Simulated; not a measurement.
# TaSe2 (P6_3/mmc): from the cell to its phonons

Wanted: vibrations and spectra of TaSe2 (P6_3/mmc); the cell is already relaxed. After the zone centre comes a 3×3×1 q mesh on a 12×12×4 k mesh.

Method: DFT PBEsol, scalar-relativistic, plane waves, PAW; PAW set soft_1.

The experiments to compare with:

“Doping effects on charge density instability in non-centrosymmetric PbxTaSe2” (2015, arxiv:1505.00748) reports for TaSe2, 2H hexagonal, by micro-Raman, 532 nm (single crystal grown by chemical vapour transport, cleaved, 300 K): Raman mode (E2g(1), in-plane Ta-Se stretching) 209 cm⁻¹; Raman mode (A1g, out-of-plane Se vibration) 236 cm⁻¹.

## (1) The starting structure

It takes space group P6_3/mmc (No. 194, hexagonal). Conventional cell: a = 3.417 Å, b = 3.417 Å, c = 12.651 Å, α = 90.00°, β = 90.00°, γ = 120.00°. Ta has 6 Se at 2.58 Å nearest. Nearest to Se lie 3 Ta at 2.58 Å. Farther neighbours and most contacts between anions are not listed.

## (2) Linear response at the zone centre

The cell comes from relaxations at this level that are not shown. The zone centre comes first: it holds the modes that light can see, as far as symmetry allows. No field response is asked, since the mesh shows no gap.

input.yaml

```yaml
crystal:
  lattice:
    - [3.4168759383, 0.0, 0.0]
    - [-1.7084379691, 2.9591013642, 0.0]
    - [0.0, 0.0, 12.6511924696]
  atoms:
    - { symbol: Ta, position: [0.0, 0.0, 0.25] }
    - { symbol: Ta, position: [0.0, 0.0, 0.75] }
    - { symbol: Se, position: [0.3333333333, 0.6666666667, 0.1179985061] }
    - { symbol: Se, position: [0.6666666667, 0.3333333333, 0.6179985061] }
    - { symbol: Se, position: [0.3333333333, 0.6666666667, 0.3820014939] }
    - { symbol: Se, position: [0.6666666667, 0.3333333333, 0.8820014939] }
kpoints:
  mp_grid: { grid: [12, 12, 4] }
hamiltonian:
  xc: pbesol
  pseudopotentials: { kind: paw, paw: { folder: soft_1 }, xc_functional: pbe }
scf:
  occupations: { method: methfessel_paxton, width: 0.2 }
output:
  eigenvalues: true
phonons:
  method: dfpt
```

Started as:

```console
$ dft run input.yaml --threads 16 --pin off --max-ram 61440MiB --backend cuda --events-out ev --progress --plain --runs-dir out --max-vram 78GiB
```

Numbers of over 12 decimals in the logs are rounded to 6 here.

Output:

```text
Engine: dft, aarch64-unknown-linux-gnu
Pseudopotentials: kind: paw
Pseudopotential: Ta, paw, valence charge 13, recommended cutoff 420 eV (normal), soft_1/Ta.paw
Pseudopotential: Se, paw, valence charge 16, recommended cutoff 420 eV (normal), soft_1/Se.paw
Functional definition: PBEsol
  exchange = pbesol_x
  correlation = pbesol_c
device memory: the entry about to start is reckoned to put 14.3 GiB on a device that reports 163.9 GiB free (of which the cap on the GPU budget leaves the run 78.0 GiB)
GPU FFT provider: cuFFT
GPU libraries: cuBLAS 13.8.1, cuFFT 12.4.0, cuSOLVER 12.3.2
GPU matrix products: emulated (plane waves: as basis.precision tells), large ones in fixed point in workspaces of 1.00 GiB
Crystal: 6 atoms, lattice volume = 127.915 Å³
Basis set: ecut = 420 eV, 2467 PW (Γ), exchange–correlation on 48×48×180 points (8 copies of the dense FFT grid, shifted against one another)
Bands: 54, of which v1, the nominal top of the filled ones, is band 45 counted from 1 (44 counted from 0)
Symmetry: 24 space group operations
k-points: 164 of 576 (irreducible under 2 space group operations, time reversal used)
Non-local potential: Ta, projectors of the file, l = 0: 3, l = 1: 2, l = 2: 2, l = 3: 1
Non-local potential: Se, projectors of the file, l = 0: 2, l = 1: 2, l = 2: 3, l = 3: 1
PAW form: soft (Blöchl's): semilocal exchange-correlation on the pseudo side does not see the compensation charge
PAW frozen core: Ta, regenerated for the run's functional, and the local potential with it (the file was generated under x = pbe(κ = 0.804, μ = 0.219515), c = pbe(β = 0.066725))
PAW frozen core: Se, regenerated for the run's functional, and the local potential with it (the file was generated under x = pbe(κ = 0.804, μ = 0.219515), c = pbe(β = 0.066725))
PAW one-centre angular grid: Ta, 590 points (default); XC on 64 Gauss nodes
PAW one-centre angular grid: Se, 590 points (default); XC on 64 Gauss nodes
Initial density: superposition of atomic densities (chi_scale 0.1, normalization cell, long waves kept (reshape's long-wave potential 0.12 eV rms))
Initial wavefunctions: pseudopotential atomic-orbital guess
GPU buffer pool allocated for 51840 grid points (all kernels)
GPU transforms: local potential and band sums: pruned to the plane-wave sphere, on 24×24×90
Functional: x = pbesol(κ = 0.804, μ = 0.123457), c = pbesol(β = 0.046)
SCF iter   1: F=—  HF=-41325.908955 eV  |F-HF|=—  |Δ(HF+E_count)|=         —  Δρ=1.09e-1  dr2=6.97e1  ethr=3.10e-3  ⟨swp⟩=5.5  Hψ=30185  notcnv=0
preconditioner: auto → LDOS  [metal: Δε(μ)=0.033 eV  Ē_g=7.815 eV  σ=0.200 eV  W_gap=0.14  n_scr=40 (ndim 8)  ℏωp=19.1 eV  f_vac=0.013  D(μ)=4.93/eV (n_scr^D=52)  β→1.0]
SCF iter   2: F=—  HF=-41317.120797 eV  |F-HF|=—  |Δ(HF+E_count)|=    8.79e0  S|Δr|=    0.00e0  Δρ=3.35e-2  dr2=2.24e0  ethr=3.10e-3  ⟨swp⟩=4.1  Hψ=20359  notcnv=0  defer=272
SCF iter   3: F=—  HF=-41316.755674 eV  |F-HF|=—  |Δ(HF+E_count)|=   3.65e-1  S|Δr|=    0.00e0  Δρ=8.61e-3  dr2=1.30e-1  ethr=2.49e-3  ⟨swp⟩=2.2  Hψ=14290  notcnv=0  defer=328
SCF iter   4: F=—  HF=-41316.714059 eV  |F-HF|=—  |Δ(HF+E_count)|=   4.16e-2  S|Δr|=    0.00e0  Δρ=1.64e-3  dr2=2.47e-3  ethr=1.45e-4  ⟨swp⟩=2.0  Hψ=16070  notcnv=0  defer=328
SCF iter   5: F=—  HF=-41316.714258 eV  |F-HF|=—  |Δ(HF+E_count)|=   2.00e-4  S|Δr|=    0.00e0  Δρ=5.08e-4  dr2=7.76e-4  ethr=2.74e-6  ⟨swp⟩=2.0  Hψ=15606  notcnv=0  defer=328
SCF iter   6: F=—  HF=-41316.714312 eV  |F-HF|=—  |Δ(HF+E_count)|=   5.37e-5  S|Δr|=    0.00e0  Δρ=1.31e-4  dr2=3.11e-5  ethr=8.63e-7  ⟨swp⟩=2.1  Hψ=11078  notcnv=0  defer=328
SCF iter   7: F=—  HF=-41316.714119 eV  |F-HF|=—  |Δ(HF+E_count)|=   1.93e-4  S|Δr|=    0.00e0  Δρ=4.64e-5  dr2=2.87e-6  ethr=3.45e-8  ⟨swp⟩=2.2  Hψ=15049  notcnv=0  defer=328
SCF iter   8: F=—  HF=-41316.714378 eV  |F-HF|=—  |Δ(HF+E_count)|=   2.59e-4  S|Δr|=    0.00e0  Δρ=1.02e-5  dr2=1.33e-7  ethr=3.19e-9  ⟨swp⟩=2.0  Hψ=15847  notcnv=0  defer=328
SCF iter   9: F=—  HF=-41316.714378 eV  |F-HF|=—  |Δ(HF+E_count)|=   1.81e-8  S|Δr|=    0.00e0  Δρ=2.81e-6  dr2=9.05e-9  ethr=1.48e-10  ⟨swp⟩=2.0  Hψ=15603  notcnv=0  defer=328
SCF iter  10: F=—  HF=-41316.714378 eV  |F-HF|=—  |Δ(HF+E_count)|=  3.13e-10  S|Δr|=    0.00e0  Δρ=6.66e-7  dr2=5.52e-10  ethr=1.01e-11  ⟨swp⟩=2.0  Hψ=10696  notcnv=0  defer=328
SCF iter  11: F=—  HF=-41316.714378 eV  |F-HF|=—  |Δ(HF+E_count)|=  7.28e-11  S|Δr|=    0.00e0  Δρ=1.23e-7  dr2=1.45e-11  ethr=1.00e-12  ⟨swp⟩=1.9  Hψ=9202  notcnv=0  defer=328
SCF iter  12: F=-41316.714378 eV  HF=-41316.714378 eV  |F-HF|=0.00e0  |Δ(HF+E_count)|=  7.28e-12  S|Δr|=    0.00e0  Δρ=1.50e-8  dr2=3.05e-13  ethr=1.00e-12  ⟨swp⟩=10.8  Hψ=42799  notcnv=0
SCF 1 converged in 12 iterations: F = -41316.714378 eV  dr2 = 3.05e-13
  greatest PAW one-centre occupation: 1.000 electrons in one spin orbital (limit 2), on the Se atom at site 5 (counted from 0), in its partial waves of l = 2
device memory: the entry about to start is reckoned to put 0.1 GiB (of the 0.7 GiB reckoned in all, the device holds 0.6 GiB already) on a device that reports 163.3 GiB free (of which the cap on the GPU budget leaves the run 77.7 GiB)
device memory: the entry about to start is reckoned to put 4.2 GiB on a device that reports 163.3 GiB free (of which the cap on the GPU budget leaves the run 77.7 GiB)
NSCF: frozen V_eff on 57 k-points, pencils in batches of 32, up to order 216
device memory: the entry about to start is reckoned to put 4.2 GiB on a device that reports 163.3 GiB free (of which the cap on the GPU budget leaves the run 77.7 GiB)
NSCF: frozen V_eff on 57 k-points
device memory: the entry about to start is reckoned to put 13.9 GiB (of the 14.1 GiB reckoned in all, the device holds 0.2 GiB already) on a device that reports 163.0 GiB free (of which the cap on the GPU budget leaves the run 77.5 GiB)
DFPT response loops at q = (0, 0, 0) (fractional): preconditioner auto → Kerker (q_TF=auto, 2.573 Å⁻¹) (partly filled bands, converged f_vac=0.026); β = 1.00, the filter's whole step (`scf.mixing.beta` (0.50) is not read by the response loops under this deck's `scf.mixing.preconditioner`; to damp them name `kerker` or `kerker_dos`, under which they read `scf.mixing.beta`, and type it under 1.00, their step now; both keys bind the ground state too); Anderson in place of MSR1; while a model of the screening serves, it and β = 1 on shorter waves in the place of filter and β
SCF converged after 12 iterations
Stability not checked: this state was not tested for a lower state beside it, because cold or Methfessel-Paxton smearing, or corrected tetrahedra, fill the levels in a way that the test cannot read (fill_not_monotonic; see scf.lower_state_search)
Free energy (F): -41316.714378 eV
Harris-Foulkes:  -41316.714378 eV  (|F-HF|=0.00e0)
Internal energy: -41316.704685 eV  (E = F + TS)
E sigma→0 (E₀):  -41316.711955 eV
Entropy (-TS):   -0.009693 eV (-1.616 meV/atom)
Fermi energy:    11.149121 eV
--- Per-component energies (eV) ---
  E_band       = -1746.730390
  E_kinetic    = 1231.394414
  E_local      = -11835.992393  (includes V_loc(G=0)·N_el)
  E_nonlocal   = -1428.260235
  E_hartree    = 6041.838307
  E_xc         = -977.258439
  E_vxc        = -830.132362  (∫ρ·V_xc dr)
  E_paw        = -24708.069259  (= ΣΔE_a)
  E_vpaw       = -967.415132  (= ΣTr[D̂ρ^β])
  E_aug_tail   = -0.001296  (compensation charges beyond the density's cutoff)
  E_ewald      = -9644.817016
  E_core_change = 4.461233  (= ΣΔE_core)
  E_smearing   = -0.009693  (= −TS)
  E_closure    = 0.000000  (closes the sum)
  Σ components = -41316.714378   (vs F -41316.714378, Δ=0.00e0)
--- Band table (eV; the first three rows and the last of 164) ---
  k-point 0: bands = [... 41 lower, 10.3237, 10.3237, 11.0943, 11.3539, 12.4741, 14.2845, 14.2845, 14.4360, ... 5 higher]
  k-point 1: bands = [... 41 lower, 10.3170, 10.3170, 10.3902, 11.8560, 12.4189, 14.2972, 14.2972, 14.3962, ... 5 higher]
  k-point 2: bands = [... 41 lower, 10.3001, 10.3001, 10.3001, 12.2316, 12.2316, 14.3366, 14.3366, 14.3366, ... 5 higher]
  k-point 163: bands = [... 41 lower, 8.3734, 9.6375, 9.6375, 11.3049, 11.3049, 13.8819, 13.8819, 14.6701, ... 5 higher]
--- Phonons (Γ-DFPT): 4 representative perturbations + reference (Σ response iterations 20) ---
  ASR residual: 5.358e-5 → 0.000e0 eV/Å²; symmetrization residual: 2.232e-9 eV/Å²
  ASR residual per site (eV/Å²): 2.35e-5 2.35e-5 5.36e-5 5.36e-5 5.36e-5 5.36e-5
  Γ frequencies (cm⁻¹): 0.00 0.00 0.00 20.90 20.90 31.63 134.89 134.89 136.63 136.63 204.87 204.87 207.32 207.32 228.33 233.26 243.33 266.62
  non-analytic LO–TO correction: not included (Born effective charges unavailable; polar crystals: no LO–TO splitting at Γ)
```

It took 6.2 s on 1 × NVIDIA GB200 with 16 threads of Arm Neoverse V2, shared host; peak memory 3.3 GiB.

Reading the cycles: dr2 is the Hartree energy of the density residual (eV), the measure of convergence; HF is the Harris–Foulkes estimate of the energy, which meets the free energy F at convergence.

This step gave:

| Quantity | Value |
| --- | --- |
| volume per atom | 21.32 Å³ |
| gap on the k-mesh | 0 eV |
| sum-rule residual before enforcement | 5.36e-5 eV/Å² |
| point group | 6/mmm |
| highest optical mode at the zone centre (no LO-TO term) | 266.6 cm⁻¹ |
| lowest optical zone-centre mode | 20.9 cm⁻¹ |

Patterns of degenerate modes are one choice out of their space. Modes at Γ, with each element's share of the kinetic energy:

```tsv
mode	frequency (cm⁻¹)	symmetry	Ta %	Se %
1	0.0	acoustic	53	47
2	0.0	acoustic	53	47
3	0.0	acoustic	53	47
4	20.9	E2g	54	46
5	20.9	E2g	54	46
6	31.6	B1g	56	44
7	134.9	E1g	0	100
8	134.9	E1g	0	100
9	136.6	E2u	0	100
10	136.6	E2u	0	100
11	204.9	E2g	46	54
12	204.9	E2g	46	54
13	207.3	E1u	47	53
14	207.3	E1u	47	53
15	228.3	B2u	0	100
16	233.3	A1g	0	100
17	243.3	A2u	47	53
18	266.6	B1g	44	56
```

Displacements in mode 4 (20.9 cm⁻¹), the largest set to 1:
```
Ta1  1.00 -0.01  0.00
Ta2 -1.00  0.01  0.00
Se3  0.99 -0.01  0.00
Se4 -0.99  0.01  0.00
Se5  0.99 -0.01  0.00
Se6 -0.99  0.01  0.00
```

Displacements in mode 6 (31.6 cm⁻¹), the largest set to 1:
```
Ta1  0.00  0.00 -1.00
Ta2  0.00  0.00  1.00
Se3  0.00  0.00 -0.94
Se4  0.00  0.00  0.94
Se5  0.00  0.00 -0.94
Se6  0.00  0.00  0.94
```

Before it was imposed, the acoustic sum rule was missed by 5.4e-5 eV/Å². Small misses are needed for a sound result but don't prove that mesh and cutoff are converged. The lowest optical mode is real, 20.9 cm⁻¹.

## (3) Phonons on a q mesh

The mesh has a single point along some directions, so zone-edge points there are not solved. Linear response on a 3×3×1 q mesh gives force constants as far as a supercell of that size would.

input.yaml: that of step 2 with these lines changed.

```diff
@@ -23 +23,9 @@
   method: dfpt
+  qmesh: [3, 3, 1]
+  temperatures: { t_max: 1000, t_step: 50 }
+  qpath:
+    path:
+      - [[0.0, 0.0, 0.0], [0.5, 0.0, 0.0], [0.33333333, 0.33333333, 0.0], [0.0, 0.0, 0.0], [0.0, 0.0, 0.5], [0.5, 0.0, 0.5], [0.33333333, 0.33333333, 0.5], [0.0, 0.0, 0.5]]
+      - [[0.5, 0.0, 0.5], [0.5, 0.0, 0.0]]
+      - [[0.33333333, 0.33333333, 0.0], [0.33333333, 0.33333333, 0.5]]
+    npoints: 10
```

Output:

```text
[...]
Crystal: 6 atoms, lattice volume = 127.915 Å³
Basis set: ecut = 420 eV, 2467 PW (Γ), exchange–correlation on 48×48×180 points (8 copies of the dense FFT grid, shifted against one another)
Bands: 54, of which v1, the nominal top of the filled ones, is band 45 counted from 1 (44 counted from 0)
Symmetry: 24 space group operations
k-points: 57 of 576
[...]
SCF iter   1: F=—  HF=-41325.908906 eV  |F-HF|=—  |Δ(HF+E_count)|=         —  Δρ=1.09e-1  dr2=6.97e1  ethr=3.10e-3  ⟨swp⟩=5.5  Hψ=10462  notcnv=0
[...]
SCF iter   6: F=—  HF=-41316.714176 eV  |F-HF|=—  |Δ(HF+E_count)|=   1.16e-4  S|Δr|=    0.00e0  Δρ=1.33e-4  dr2=3.23e-5  ethr=8.61e-7  ⟨swp⟩=2.2  Hψ=4133  notcnv=0  defer=56
[...]
SCF iter  10: F=—  HF=-41316.714378 eV  |F-HF|=—  |Δ(HF+E_count)|=  3.20e-10  S|Δr|=    0.00e0  Δρ=6.54e-7  dr2=5.27e-10  ethr=1.01e-11  ⟨swp⟩=2.0  Hψ=3766  notcnv=0  defer=56
[...]
SCF iter  12: F=-41316.714378 eV  HF=-41316.714378 eV  |F-HF|=0.00e0  |Δ(HF+E_count)|=  1.46e-11  S|Δr|=    0.00e0  Δρ=1.42e-8  dr2=2.17e-13  ethr=1.00e-12  ⟨swp⟩=8.5  Hψ=13717  notcnv=0
SCF 1 converged in 12 iterations: F = -41316.714378 eV  dr2 = 2.17e-13
[...]
phonons: the bands overlap, so this run is a metal and interpolates without the dipole-dipole term. If the crystal is really an insulator or semiconductor, its LO-TO splitting is missing
[...]
NSCF: frozen V_eff on 57 k-points, pencils in batches of 32, up to order 216
[...]
NSCF: frozen V_eff on 57 k-points
[...]
SCF converged after 12 iterations
[...]
Free energy (F): -41316.714378 eV
[...]
Internal energy: -41316.704685 eV  (E = F + TS)
E sigma→0 (E₀):  -41316.711955 eV
Entropy (-TS):   -0.009693 eV (-1.616 meV/atom)
Fermi energy:    11.149121 eV
[...]
--- Band table (eV; the first three rows and the last of 57) ---
  k-point 0: bands = [... 41 lower, 10.3237, 10.3237, 11.0943, 11.3539, 12.4741, 14.2845, 14.2845, 14.4360, ... 5 higher]
  k-point 1: bands = [... 41 lower, 10.3170, 10.3170, 10.3902, 11.8560, 12.4189, 14.2972, 14.2972, 14.3962, ... 5 higher]
  k-point 2: bands = [... 41 lower, 10.3001, 10.3001, 10.3001, 12.2316, 12.2316, 14.3366, 14.3366, 14.3366, ... 5 higher]
  k-point 56: bands = [... 41 lower, 8.2982, 9.2974, 9.2974, 11.8634, 11.8634, 13.3838, 13.3838, 14.5119, ... 5 higher]
[...]
ASR residual: 5.455e-5 → 0.000e0 eV/Å²; symmetrization residual: 2.232e-9 eV/Å²
  ASR residual per site (eV/Å²): 2.57e-5 2.57e-5 5.45e-5 5.45e-5 5.45e-5 5.45e-5
[...]
--- Phonons (arbitrary-q DFPT): 3 irreducible q on the 3×3×1 mesh ---
  q = [0.0000, 0.0000, 0.0000] (star 1, of the zone-centre solve; hermiticity 2.22e-10, symmetrization 5.66e-11): -0.00 -0.00 0.00 20.90 20.90 31.63 134.89 134.89 136.63 136.63 204.87 204.87 207.32 207.32 228.33 233.26 243.33 266.62
  q = [0.0000, 0.3333, 0.0000] (star 6, 6 solved perturbations in 1638 linear systems a pass and spin channel, the states on 234 of 576 k-point pairs; hermiticity 1.92e-9, symmetrization 1.48e-12): -59.03 -40.19 62.75 69.86 70.69 74.80 159.17 160.72 161.52 163.53 183.85 189.26 190.11 191.83 215.54 224.03 231.11 234.04
[...]
sum rule: each row above includes the acoustic sum rule's correction from the zone centre's row sums; it moved no ω² by more than (0.43 cm⁻¹)²
  mesh force constants: q→R imaginary residual 0.00e0; ASR residual 5.455e-5 → 0.000e0 eV/Å²; symmetrization residual 1.066e-14 eV/Å²
  interpolated dispersion: 93 rows × 18 modes
  density of states and harmonic sums: on the 21×21×5 q-mesh, interpolated from the force constants of a 3×3×1 supercell (no non-analytic term)
  largest difference from the sums on the solved wave vectors: F 1.93e-1 eV, S 2.43e-4 and C_V 5.08e-5 eV/K
  zero-point energy: 0.163850 eV/cell   skipped modes (ω ≤ 0): 146, of them read as no rigid motion or as one in doubt: 143 (1.086e0 modes/cell left out, lowest -76.18 cm⁻¹)   left out of the sums: 6.04e-2 of the cell's modes: C_V's classical limit lies that fraction below 3 k_B per atom; for a crystal, a wire or a layer, F and S can be off by more, and a phonons.interpolated_qmesh denser along its periods is the remedy for the sampling
```

It took 7.2 s on 1 × NVIDIA GB200 with 16 threads; peak memory 3.9 GiB.

This step gave:

```yaml
sum_rule_residual_before_enforcement: 5.45e-5 eV/Å²
lowest_frequency_on_the_path: -76.28 cm⁻¹
highest_frequency_on_the_path_or_at_a_solved_wavevector: 266.6 cm⁻¹
lowest_mode_on_the_q_mesh_acoustic_modes_at_gamma_apart: -59.03 cm⁻¹
```

[end of part 1 of 2]

[Logs are printed without paths, hosts, clocks, repeated set-up lines and the standing remarks that a program may print on its own settings, such as how far it seeks lower states.]

[Hosts, paths, dates, database ids (printed as entryN), source tags and the programs' standing remarks are cut or masked in the printed files.]
